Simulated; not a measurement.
**What ZrPbO3 (Pm-3m) distorts into**

Wanted: the energy along a soft mode of ZrPbO3 (Pm-3m) and the structure at the end.

Calculated with an electronic-structure code; DFT PBEsol, scalar-relativistic, plane waves, PAW; PAW set soft_1.

**1. Set-up**

The structure is cubic, space group Pm-3m (No. 221). The conventional cell has a = 4.141 Å, b = 4.141 Å, c = 4.141 Å, α = 90.00°, β = 90.00°, γ = 90.00°. Zr has 6 O at 2.07 Å nearest. Nearest to Pb lie 12 O at 2.93 Å. O has 2 Zr at 2.07 Å nearest. Farther neighbours and most contacts between anions are not listed.

Coordinates:

```cif
data_structure
_symmetry_space_group_name_H-M 'P 1'
_symmetry_Int_Tables_number 1
_cell_length_a 4.1412
_cell_length_b 4.1412
_cell_length_c 4.1412
_cell_angle_alpha 90.000
_cell_angle_beta 90.000
_cell_angle_gamma 90.000
_cell_volume 71.02
loop_
_atom_site_label
_atom_site_type_symbol
_atom_site_fract_x
_atom_site_fract_y
_atom_site_fract_z
_atom_site_occupancy
Zr1 Zr 0.00000 0.00000 0.00000 1
Pb2 Pb 0.50000 0.50000 0.50000 1
O3 O 0.50000 0.00000 0.00000 1
O4 O 0.00000 0.00000 0.50000 1
O5 O 0.00000 0.50000 0.00000 1
```

**2. Response at finite wavevector**

The cell comes from relaxations at this level that are not shown. Stability and thermal properties need the whole zone. Linear response on a 2×2×2 q mesh gives force constants as far as a supercell of that size would, and the tensors from the zone-centre run are typed in so that the long-range dipole term is interpolated apart.

Input file input.yaml:

```yaml
crystal:
  lattice:
    - [4.1411716751, 0.0, 0.0]
    - [0.0, 4.1411716751, 0.0]
    - [0.0, 0.0, 4.1411716751]
  atoms:
    - { symbol: Zr, position: [0.0, 0.0, 0.0] }
    - { symbol: Pb, position: [0.5, 0.5, 0.5] }
    - { symbol: O, position: [0.5, 0.0, 0.0] }
    - { symbol: O, position: [0.0, 0.0, 0.5] }
    - { symbol: O, position: [0.0, 0.5, 0.0] }
kpoints:
  mp_grid: { grid: [12, 12, 12] }
hamiltonian:
  xc: pbesol
  pseudopotentials: { kind: paw, paw: { folder: soft_1 }, xc_functional: pbe }
scf:
  occupations: { method: fixed }
output:
  eigenvalues: true
phonons:
  method: dfpt
  qmesh: [2, 2, 2]
  temperatures: { t_max: 1000, t_step: 50 }
  qpath:
    path:
      - [[0.0, 0.0, 0.0], [0.0, 0.5, 0.0], [0.5, 0.5, 0.0], [0.0, 0.0, 0.0], [0.5, 0.5, 0.5], [0.0, 0.5, 0.0]]
      - [[0.5, 0.5, 0.5], [0.5, 0.5, 0.0]]
    npoints: 10
  non_analytic_term:
    high_frequency_dielectric_tensor: [[6.951, 0.0, 0.0], [0.0, 6.951, 0.0], [0.0, 0.0, 6.951]]
    born_effective_charges:
      - { species: Zr, tensor: [[5.9281, 0.0, 0.0], [0.0, 5.9281, 0.0], [0.0, 0.0, 5.9281]] }
      - { species: Pb, tensor: [[3.9135, 0.0, 0.0], [0.0, 3.9135, 0.0], [0.0, 0.0, 3.9135]] }
      - { species: O, tensor: [[-4.9007, 0.0, 0.0], [0.0, -2.4705, 0.0], [0.0, 0.0, -2.4705]] }
      - { species: O, tensor: [[-2.4705, 0.0, 0.0], [0.0, -2.4705, 0.0], [0.0, 0.0, -4.9007]] }
      - { species: O, tensor: [[-2.4705, 0.0, 0.0], [0.0, -4.9007, 0.0], [0.0, 0.0, -2.4705]] }
    source: "zone-centre run at this cell"
```

Command:

```console
dft run input.yaml --threads 4 --pin off --max-ram 10240MiB --backend cpu --events-out ev --progress --plain --runs-dir out
```

Numbers of over 12 decimals in the logs are rounded to 6 here.

Log:

```text
Engine: dft, x86_64-unknown-linux-gnu
Pseudopotentials: kind: paw
Pseudopotential: Zr, paw, valence charge 12, recommended cutoff 420 eV (normal), soft_1/Zr.paw
Pseudopotential: Pb, paw, valence charge 14, recommended cutoff 420 eV (normal), soft_1/Pb.paw
Pseudopotential: O, paw, valence charge 6, recommended cutoff 420 eV (normal), soft_1/O.paw
Functional definition: PBEsol
  exchange = pbesol_x
  correlation = pbesol_c
Crystal: 5 atoms, lattice volume = 71.018 Å³
Basis set: ecut = 420 eV, 1357 PW (Γ), exchange–correlation on 60×60×60 points (8 copies of the dense FFT grid, shifted against one another)
Bands: 27, of which v1, the nominal top of the filled ones, is band 22 counted from 1 (21 counted from 0)
Symmetry: 48 space group operations
k-points: 84 of 1728
Non-local potential: Zr, projectors of the file, l = 0: 3, l = 1: 2, l = 2: 2, l = 3: 1
Non-local potential: Pb, projectors of the file, l = 0: 2, l = 1: 2, l = 2: 2, l = 3: 1
Non-local potential: O, projectors of the file, l = 0: 2, l = 1: 2, l = 2: 1
PAW form: soft (Blöchl's): semilocal exchange-correlation on the pseudo side does not see the compensation charge
PAW frozen core: Zr, regenerated for the run's functional, and the local potential with it (the file was generated under x = pbe(κ = 0.804, μ = 0.219515), c = pbe(β = 0.066725))
PAW frozen core: Pb, regenerated for the run's functional, and the local potential with it (the file was generated under x = pbe(κ = 0.804, μ = 0.219515), c = pbe(β = 0.066725))
PAW frozen core: O, regenerated for the run's functional, and the local potential with it (the file was generated under x = pbe(κ = 0.804, μ = 0.219515), c = pbe(β = 0.066725))
PAW one-centre angular grid: Zr, 590 points (default); XC on 64 Gauss nodes
PAW one-centre angular grid: Pb, 590 points (default); XC on 64 Gauss nodes
PAW one-centre angular grid: O, 110 points (default); XC on 64 Gauss nodes
Initial density: superposition of atomic densities (chi_scale 0.1, normalization cell, long waves kept (reshape's long-wave potential 0.00 eV rms))
Initial wavefunctions: pseudopotential atomic-orbital guess
Functional: x = pbesol(κ = 0.804, μ = 0.123457), c = pbesol(β = 0.046)
SCF iter   1: F=—  HF=-17574.414844 eV  |F-HF|=—  |Δ(HF+E_count)|=         —  Δρ=5.49e-2  dr2=3.89e0  ethr=3.10e-3  ⟨swp⟩=4.5  Hψ=8843  notcnv=0  defer=203
preconditioner: auto → Resta (q_TF=auto, 2.519 Å⁻¹)  ε∞=4.4  [insulator: Δε(μ)=2.444 eV  Ē_g=15.576 eV  n_scr=18 (ndim 8)  ℏωp=28.6 eV  f_vac=0.000  ε∞_Penn≈4.4]
SCF iter   2: F=—  HF=-17573.480644 eV  |F-HF|=—  |Δ(HF+E_count)|=   9.34e-1  Δρ=3.20e-2  dr2=1.16e0  ethr=3.10e-3  ⟨swp⟩=3.0  Hψ=4370  notcnv=0  defer=177
SCF iter   3: F=—  HF=-17573.110911 eV  |F-HF|=—  |Δ(HF+E_count)|=   3.70e-1  Δρ=1.49e-2  dr2=1.75e-1  ethr=2.64e-3  ⟨swp⟩=3.1  Hψ=4318  notcnv=0  defer=201
SCF iter   4: F=—  HF=-17573.072244 eV  |F-HF|=—  |Δ(HF+E_count)|=   3.87e-2  Δρ=4.63e-3  dr2=9.03e-3  ethr=3.98e-4  ⟨swp⟩=2.8  Hψ=3848  notcnv=0  defer=238
SCF iter   5: F=—  HF=-17573.071594 eV  |F-HF|=—  |Δ(HF+E_count)|=   6.50e-4  Δρ=7.38e-4  dr2=4.02e-4  ethr=2.05e-5  ⟨swp⟩=2.0  Hψ=3461  notcnv=0  defer=242
SCF iter   6: F=—  HF=-17573.071724 eV  |F-HF|=—  |Δ(HF+E_count)|=   1.30e-4  Δρ=1.70e-4  dr2=2.00e-5  ethr=9.13e-7  ⟨swp⟩=3.3  Hψ=4265  notcnv=0  defer=241
SCF iter   7: F=—  HF=-17573.071724 eV  |F-HF|=—  |Δ(HF+E_count)|=   5.31e-7  Δρ=4.23e-5  dr2=1.39e-6  ethr=4.55e-8  ⟨swp⟩=2.1  Hψ=3192  notcnv=0  defer=198
SCF iter   8: F=—  HF=-17573.071725 eV  |F-HF|=—  |Δ(HF+E_count)|=   5.58e-7  Δρ=5.54e-6  dr2=2.37e-8  ethr=3.16e-9  ⟨swp⟩=2.0  Hψ=2985  notcnv=0  defer=95
SCF iter   9: F=—  HF=-17573.071725 eV  |F-HF|=—  |Δ(HF+E_count)|=   1.40e-8  Δρ=1.33e-6  dr2=1.30e-9  ethr=5.40e-11  ⟨swp⟩=2.0  Hψ=3454  notcnv=0  defer=95
SCF iter  10: F=—  HF=-17573.071725 eV  |F-HF|=—  |Δ(HF+E_count)|=  4.62e-10  Δρ=1.49e-7  dr2=1.23e-11  ethr=2.95e-12  ⟨swp⟩=2.0  Hψ=3271  notcnv=0  defer=95
SCF iter  11: F=-17573.071725 eV  HF=-17573.071725 eV  |F-HF|=3.64e-12  |Δ(HF+E_count)|=  3.64e-12  Δρ=2.19e-8  dr2=2.04e-13  ethr=1.00e-12  ⟨swp⟩=11.3  Hψ=12683  notcnv=0
SCF 1 converged in 11 iterations: F = -17573.071725 eV  dr2 = 2.04e-13
  greatest PAW one-centre occupation: 0.997 electrons in one spin orbital (limit 2), on the Zr atom at site 0 (counted from 0), in its partial waves of l = 0
NSCF: frozen V_eff on 84 k-points
NSCF: frozen V_eff on 343 k-points
DFPT response loops at q = (0, 0, 0) (fractional): preconditioner auto → none (the input reference at scf.mixing.eps_inf says where Resta's filter doesn't serve); β = 0.50; Broyden in place of MSR1
NSCF: frozen V_eff on 686 k-points
DFPT response loops at q = (0, 0, -0.5) (fractional): preconditioner auto → Resta (q_TF=auto, 2.519 Å⁻¹)  ε∞=5.1 (no band partly filled); β = 1.00, the filter's whole step (`scf.mixing.beta` (0.50) is not read by the response loops at its default; to damp them type it under 1.00, their step now; it binds the ground state too); Broyden in place of MSR1
NSCF: frozen V_eff on 686 k-points
DFPT response loops at q = (0, -0.5, -0.5) (fractional): mixed as the last ones told, above
NSCF: frozen V_eff on 686 k-points
DFPT response loops at q = (-0.5, -0.5, -0.5) (fractional): mixed as the last ones told, above
SCF converged after 11 iterations
Free energy (F): -17573.071725 eV
Harris-Foulkes:  -17573.071725 eV  (|F-HF|=3.64e-12)
Internal energy: -17573.071725 eV  (E = F + TS)
E sigma→0 (E₀):  -17573.071725 eV
Fermi energy:    9.664449 eV
--- Per-component energies (eV) ---
  E_band       = -118.135899
  E_kinetic    = 1111.892363
  E_local      = -2420.942356  (includes V_loc(G=0)·N_el)
  E_nonlocal   = 538.296084
  E_hartree    = 867.577636
  E_xc         = -572.603390
  E_vxc        = -595.719683  (∫ρ·V_xc dr)
  E_paw        = -13617.971639  (= ΣΔE_a)
  E_vpaw       = -486.819897  (= ΣTr[D̂ρ^β])
  E_aug_tail   = 0.002322  (compensation charges beyond the density's cutoff)
  E_ewald      = -3479.656500
  E_core_change = 0.333755  (= ΣΔE_core)
  E_smearing   = -0.000000  (= −TS)
  E_closure    = 0.000000  (closes the sum)
  Σ components = -17573.071725   (vs F -17573.071725, Δ=0.00e0)
--- Band table (eV; the first three rows and the last of 84) ---
  k-point 0: bands = [... 18 lower, 8.6310, 9.2824, 9.2824, 9.2824, 13.3653, 13.3653, 13.3653, 16.1530, ... 1 higher]
  k-point 1: bands = [... 18 lower, 8.6135, 9.0758, 9.2666, 9.2666, 13.3683, 13.5108, 13.5108, 15.7170, ... 1 higher]
  k-point 2: bands = [... 18 lower, 8.5662, 8.6737, 9.2409, 9.2409, 13.3765, 13.8863, 13.8863, 14.8371, ... 1 higher]
  k-point 83: bands = [... 18 lower, 6.1206, 9.6389, 9.6389, 9.6389, 15.3543, 15.3543, 15.3543, 16.9514, ... 1 higher]
--- Phonons (Γ-DFPT): 4 representative perturbations + reference (Σ response iterations 13) ---
  ASR residual: 6.259e-5 → 0.000e0 eV/Å²; symmetrization residual: 2.678e-6 eV/Å²
  ASR residual per site (eV/Å²): 6.26e-5 3.39e-6 1.73e-5 1.73e-5 1.73e-5
  Γ frequencies (cm⁻¹): -134.27 -134.27 -134.27 0.00 0.00 0.00 70.44 70.44 70.44 153.95 153.95 153.95 548.86 548.86 548.86
--- Phonons (arbitrary-q DFPT): 4 irreducible q on the 2×2×2 mesh ---
  q = [0.0000, 0.0000, 0.0000] (star 1, of the zone-centre solve; hermiticity 3.43e-7, symmetrization 6.55e-13): -134.27 -134.27 -134.27 -0.00 0.00 0.00 70.44 70.44 70.44 153.95 153.95 153.95 548.86 548.86 548.86
  q = [0.0000, 0.0000, -0.5000] (star 3, 9 solved perturbations in 2646 linear systems a pass and spin channel, the states on 343 of 1728 k-point pairs; hermiticity 1.20e-7, symmetrization 1.00e-13): -54.79 -54.79 53.57 53.57 90.46 129.57 139.43 139.43 194.84 194.84 206.16 379.12 543.62 543.62 748.29
  q = [0.0000, -0.5000, -0.5000] (star 3, 9 solved perturbations in 2646 linear systems a pass and spin channel, the states on 343 of 1728 k-point pairs; hermiticity 1.57e-7, symmetrization 1.38e-13): -176.79 -89.61 -89.61 -15.84 117.08 142.43 142.43 212.01 212.01 308.38 308.38 352.23 537.11 601.76 803.51
  q = [-0.5000, -0.5000, -0.5000] (star 1, 4 solved perturbations in 931 linear systems a pass and spin channel, the states on 343 of 1728 k-point pairs; hermiticity 1.86e-7, symmetrization 3.16e-13): -182.41 -182.41 -182.41 -52.06 -52.06 -52.06 294.96 294.96 294.96 297.36 297.36 297.36 591.63 591.63 833.95
  sum rule: each row above includes the acoustic sum rule's correction from the zone centre's row sums; it moved no ω² by more than (0.54 cm⁻¹)²
  mesh force constants: q→R imaginary residual 1.23e-17; ASR residual 6.259e-5 → 0.000e0 eV/Å²; symmetrization residual 1.243e-14 eV/Å²
  interpolated dispersion: 63 rows × 15 modes
  density of states and harmonic sums: on the 16×16×16 q-mesh, interpolated from the force constants of a 2×2×2 supercell (with the dipole–dipole term of supplied tensors)
  largest difference from the sums on the solved wave vectors: F 1.68e-2 eV, S 2.55e-5 and C_V 6.26e-6 eV/K
  zero-point energy: 0.215758 eV/cell   skipped modes (ω ≤ 0): 616, of them read as no rigid motion or as one in doubt: 613 (3.728e0 modes/cell left out, lowest -182.41 cm⁻¹)   left out of the sums: 2.49e-1 of the cell's modes: C_V's classical limit lies that fraction below 3 k_B per atom; for a crystal, a wire or a layer, F and S can be off by more, and a phonons.interpolated_qmesh denser along its periods is the remedy for the sampling
```

Run time: 5.5 min. Hardware: 4 threads of Intel Xeon Platinum 8259CL at 2.50GHz (Skylake/Cascade Lake), shared host; peak memory 1.8 GiB.

Numbers from this step:

```
gap on the k-mesh                                       : 2.340 eV
volume per atom                                         : 14.20 Å³
sum-rule residual before enforcement                    : 6.26e-5 eV/Å²
lowest frequency on the path                            : -182.4 cm⁻¹
point group                                             : m-3m
highest frequency on the path or at a solved wavevector : 834 cm⁻¹
highest optical mode at the zone centre (no LO-TO term) : 548.9 cm⁻¹
lowest optical zone-centre mode                         : -134.3 cm⁻¹
lowest mode on the q mesh (acoustic modes at Γ apart)   : -182.4 cm⁻¹
```

Frequencies (cm⁻¹) solved at each irreducible wavevector; negative means imaginary. Frequencies by wavevector, by row:

| q in reciprocal lattice units | star | mode 1 | mode 2 | mode 3 | mode 4 | mode 13 | mode 14 | mode 15 |
| --- | --- | --- | --- | --- | --- | --- | --- | --- |
| 0 0 0 | 1 | -134.3 | -134.3 | -134.3 | 0 | 548.9 | 548.9 | 548.9 |
| 0 0 -0.5 | 3 | -54.8 | -54.8 | 53.6 | 53.6 | 543.6 | 543.6 | 748.3 |
| 0 -0.5 -0.5 | 3 | -176.8 | -89.6 | -89.6 | -15.8 | 537.1 | 601.8 | 803.5 |
| -0.5 -0.5 -0.5 | 1 | -182.4 | -182.4 | -182.4 | -52.1 | 591.6 | 591.6 | 834 |

Interpolated from a 2×2×2 q mesh, rough between the solved points, with the LO-TO term (at Γ the limit along the path; where Γ stands inside the path, tables give the limit on arrival). The phonon branches at the labelled points (cm⁻¹):

| point | branch 1 | branch 2 | branch 3 | branch 4 | branch 12 | branch 13 | branch 14 | branch 15 |
| --- | --- | --- | --- | --- | --- | --- | --- | --- |
| Γ | -134 | -134 | 0 | 0 | 323 | 549 | 549 | 684 |
| halfway | -97 | -97 | 39 | 39 | 349 | 546 | 546 | 715 |
| X | -55 | -55 | 54 | 54 | 379 | 544 | 544 | 748 |
| halfway | -124 | -63 | -59 | -39 | 368 | 541 | 580 | 771 |
| M | -177 | -90 | -90 | -16 | 352 | 537 | 602 | 804 |
| halfway | -118 | -65 | -48 | 10 | 352 | 544 | 572 | 736 |
| Γ | -134 | -134 | 0 | 0 | 323 | 549 | 549 | 684 |
| halfway | -107 | -107 | -84 | -5 | 346 | 571 | 571 | 756 |
| R | -182 | -182 | -182 | -52 | 297 | 592 | 592 | 834 |
| halfway | -127 | -119 | -77 | -45 | 353 | 570 | 582 | 788 |
| X | -55 | -55 | 54 | 54 | 379 | 544 | 544 | 748 |
| jump to R | -182 | -182 | -182 | -52 | 297 | 592 | 592 | 834 |
| halfway | -180 | -126 | -126 | -36 | 325 | 571 | 597 | 814 |
| M | -177 | -90 | -90 | -16 | 352 | 537 | 602 | 804 |

Symmetry leaves 4 wavevectors to solve. The lowest mode among them, the acoustic zeros apart, lies at q = (-0.5, -0.5, -0.5) and is imaginary, 182.4i cm⁻¹, so the energy falls along it.

**3. The mode frozen in, largest atomic shift 0 Å**

The mode followed lies at q = (-0.5, -0.5, -0.5) with frequency 182.4i cm⁻¹ and is 3-fold degenerate, the softest among the wavevectors solved. At small amplitude the distorted cell has space group no. 167 by a symmetry search on the positions. The undistorted cell that holds it gives the zero of energy on the same k mesh.

System of this step: ZrPbO3. It takes space group Pm-3m (No. 221, cubic). Conventional cell: a = 4.141 Å, b = 4.141 Å, c = 4.141 Å, α = 90.00°, β = 90.00°, γ = 90.00°. Zr has 6 O at 2.07 Å nearest. Nearest to Pb lie 12 O at 2.93 Å. Nearest to O lie 2 Zr at 2.07 Å. Farther neighbours and most contacts between anions are not listed.

Input file input.yaml:

```yaml
crystal:
  lattice:
    - [4.1411716751, 4.1411716751, 0.0]
    - [4.1411716751, 0.0, 4.1411716751]
    - [4.1411716751, 0.0, -4.1411716751]
  atoms:
    - { symbol: Zr, position: [0.0, 0.0, 0.0] }
    - { symbol: Zr, position: [0.0, 0.5, 0.5] }
    - { symbol: Pb, position: [0.5, 0.25, 0.75] }
    - { symbol: Pb, position: [0.5, 0.75, 0.25] }
    - { symbol: O, position: [0.0, 0.25, 0.25] }
    - { symbol: O, position: [0.0, 0.75, 0.75] }
    - { symbol: O, position: [0.0, 0.25, 0.75] }
    - { symbol: O, position: [0.0, 0.75, 0.25] }
    - { symbol: O, position: [0.5, 0.75, 0.75] }
    - { symbol: O, position: [0.5, 0.25, 0.25] }
kpoints:
  mp_grid: { grid: [8, 8, 8] }
hamiltonian:
  xc: pbesol
  pseudopotentials: { kind: paw, paw: { folder: soft_1 }, xc_functional: pbe }
scf:
  occupations: { method: gaussian, width: 0.02 }
output:
  forces: true
  stress: true
  eigenvalues: true
```

Log:

```text
[...]
Crystal: 10 atoms, lattice volume = 142.036 Å³
Basis set: ecut = 420 eV, 2733 PW (Γ), exchange–correlation on 80×80×80 points (8 copies of the dense FFT grid, shifted against one another)
Bands: 54, of which v1, the nominal top of the filled ones, is band 44 counted from 1 (43 counted from 0)
Symmetry: 96 space group operations
[...]
k-points: 29 of 512
[...]
k-point 0: bands = [... 40 lower, 9.2824, 9.6390, 9.6390, 9.6390, 13.3653, 13.3653, 13.3653, 15.3542, ... 4 higher]
  k-point 1: bands = [... 40 lower, 9.1807, 9.5778, 9.5778, 9.5961, 13.5031, 13.5414, 13.5414, 14.8985, ... 4 higher]
  k-point 2: bands = [... 40 lower, 8.9314, 9.4025, 9.4025, 9.4762, 13.7335, 13.9397, 13.9982, 13.9982, ... 4 higher]
  k-point 28: bands = [... 40 lower, 9.0142, 9.0142, 9.2537, 9.2537, 13.1173, 13.1173, 14.4403, 14.4403, ... 4 higher]
[key lines of the parts left out:]
SCF converged after 7 iterations
Free energy (F): -35146.143300 eV
Fermi energy:    10.834215 eV
P = ⅓ Tr σ = -0.0046 GPa (-0.046 kbar)
```

Elapsed: 3.8 s, on 4 threads; peak memory 0.65 GiB.

Numbers from this step:

| Item | Value |
| --- | --- |
| pressure | -0.004601 GPa |
| gap on the k-mesh | 2.339 eV |
| energy from the undistorted cell | 0 meV/atom |

At this level the gap is 2.34 eV on the k-mesh of the self-consistent run, which can miss the band edges.

**4. The mode frozen in, largest atomic shift 0.32 Å**

The atoms are moved along the unstable eigenvector, the largest shift by 0.32 Å, with the cell fixed.

input.yaml, the sections that differ from step 3:

```yaml
crystal:
  lattice:
    - [4.1411716751, 4.1411716751, 0.0]
    - [4.1411716751, 0.0, 4.1411716751]
    - [4.1411716751, 0.0, -4.1411716751]
  atoms:
    - { symbol: Zr, position: [0.0, 0.0, 0.0] }
    - { symbol: Zr, position: [0.0, 0.5, 0.5] }
    - { symbol: Pb, position: [0.5, 0.25, 0.75] }
    - { symbol: Pb, position: [0.5, 0.75, 0.25] }
    - { symbol: O, position: [-0.0546401327, 0.25, 0.3046401327] }
    - { symbol: O, position: [0.0546401327, 0.75, 0.6953598673] }
    - { symbol: O, position: [-0.0546401327, 0.3046401327, 0.8046401327] }
    - { symbol: O, position: [0.0546401327, 0.6953598673, 0.1953598673] }
    - { symbol: O, position: [0.5, 0.8046401327, 0.75] }
    - { symbol: O, position: [0.5, 0.1953598673, 0.25] }
# kpoints, hamiltonian, scf, output: as in step 3
```

Log:

```text
[...]
Crystal: 10 atoms, lattice volume = 142.036 Å³
Basis set: ecut = 420 eV, 2733 PW (Γ), exchange–correlation on 80×80×80 points (8 copies of the dense FFT grid, shifted against one another)
Bands: 54, of which v1, the nominal top of the filled ones, is band 44 counted from 1 (43 counted from 0)
Symmetry: 12 space group operations
[...]
k-points: 65 of 512
[...]
k-point 0: bands = [... 40 lower, 9.1699, 9.3927, 9.3927, 9.4800, 13.2821, 13.2821, 13.3031, 15.5589, ... 4 higher]
  k-point 1: bands = [... 40 lower, 9.0192, 9.3705, 9.3897, 9.5512, 13.4201, 13.4245, 13.4480, 15.2842, ... 4 higher]
  k-point 2: bands = [... 40 lower, 8.8280, 9.2797, 9.3121, 9.5531, 13.6969, 13.7118, 13.8362, 14.4852, ... 4 higher]
  k-point 64: bands = [... 40 lower, 8.7856, 8.7856, 9.4408, 9.4408, 12.8707, 12.8707, 14.9095, 14.9095, ... 4 higher]
[key lines of the parts left out:]
SCF converged after 7 iterations
Free energy (F): -35146.517750 eV
Fermi energy:    11.197082 eV
P = ⅓ Tr σ = -2.1372 GPa (-21.372 kbar)
```

The job ended after 7.3 s (4 threads; peak memory 0.78 GiB).

Numbers from this step:

```
pressure                         : -2.137 GPa
gap on the k-mesh                : 2.647 eV
energy from the undistorted cell : -37.45 meV/atom
```

The energy, extrapolated to zero smearing, is -37.45 meV/atom against the undistorted cell.

The run ends at a pressure of -2.14 GPa, with forces up to 0.17 eV/Å.

**5. Energy along the mode, all amplitudes (two of the runs are shown above)**

An imaginary frequency means negative curvature, so the energy should fall and then rise again as anharmonic terms take over.

This step gave:

- depth at the lowest point sampled: 37.45 meV/atom
- largest atomic shift at that point: 0.32 Å

Table of energy from the parent by largest atomic shift:

| largest atomic shift (Å) | energy from the parent (meV/atom) |
| --- | --- |
| 0.000 | 0 |
| 0.040 | -0.934 |
| 0.080 | -3.66 |
| 0.140 | -10.6 |
| 0.220 | -23.2 |
| 0.320 | -37.4 |
| 0.450 | -34.9 |
| 0.600 | 38.1 |

Displacement at unit largest shift by atom:

| atom | x (Å) | y (Å) | z (Å) | size |
| --- | --- | --- | --- | --- |
| Zr1 | 0.000 | 0.000 | 0.000 | 0.000 |
| Zr2 | 0.000 | 0.000 | 0.000 | 0.000 |
| Pb3 | 0.000 | 0.000 | 0.000 | 0.000 |
| Pb4 | 0.000 | 0.000 | 0.000 | 0.000 |
| O5 | 0.000 | -0.707 | -0.707 | 1.000 |
| O6 | 0.000 | 0.707 | 0.707 | 1.000 |
| O7 | 0.707 | -0.707 | 0.000 | 1.000 |
| O8 | -0.707 | 0.707 | 0.000 | 1.000 |
| O9 | 0.707 | 0.000 | 0.707 | 1.000 |
| O10 | -0.707 | 0.000 | -0.707 | 1.000 |

The lowest of the steps tried is at 0.32 Å, 37.4 meV/atom below the parent; the bottom of the well need not coincide with a step.

(Part 1 of 2 ends here.)

[Logs are printed without paths, hosts, clocks, repeated set-up lines and the standing remarks that a program may print on its own settings, such as how far it seeks lower states.]

[Hosts, paths, dates, database ids (printed as entryN), source tags and the programs' standing remarks are cut or masked in the printed files.]
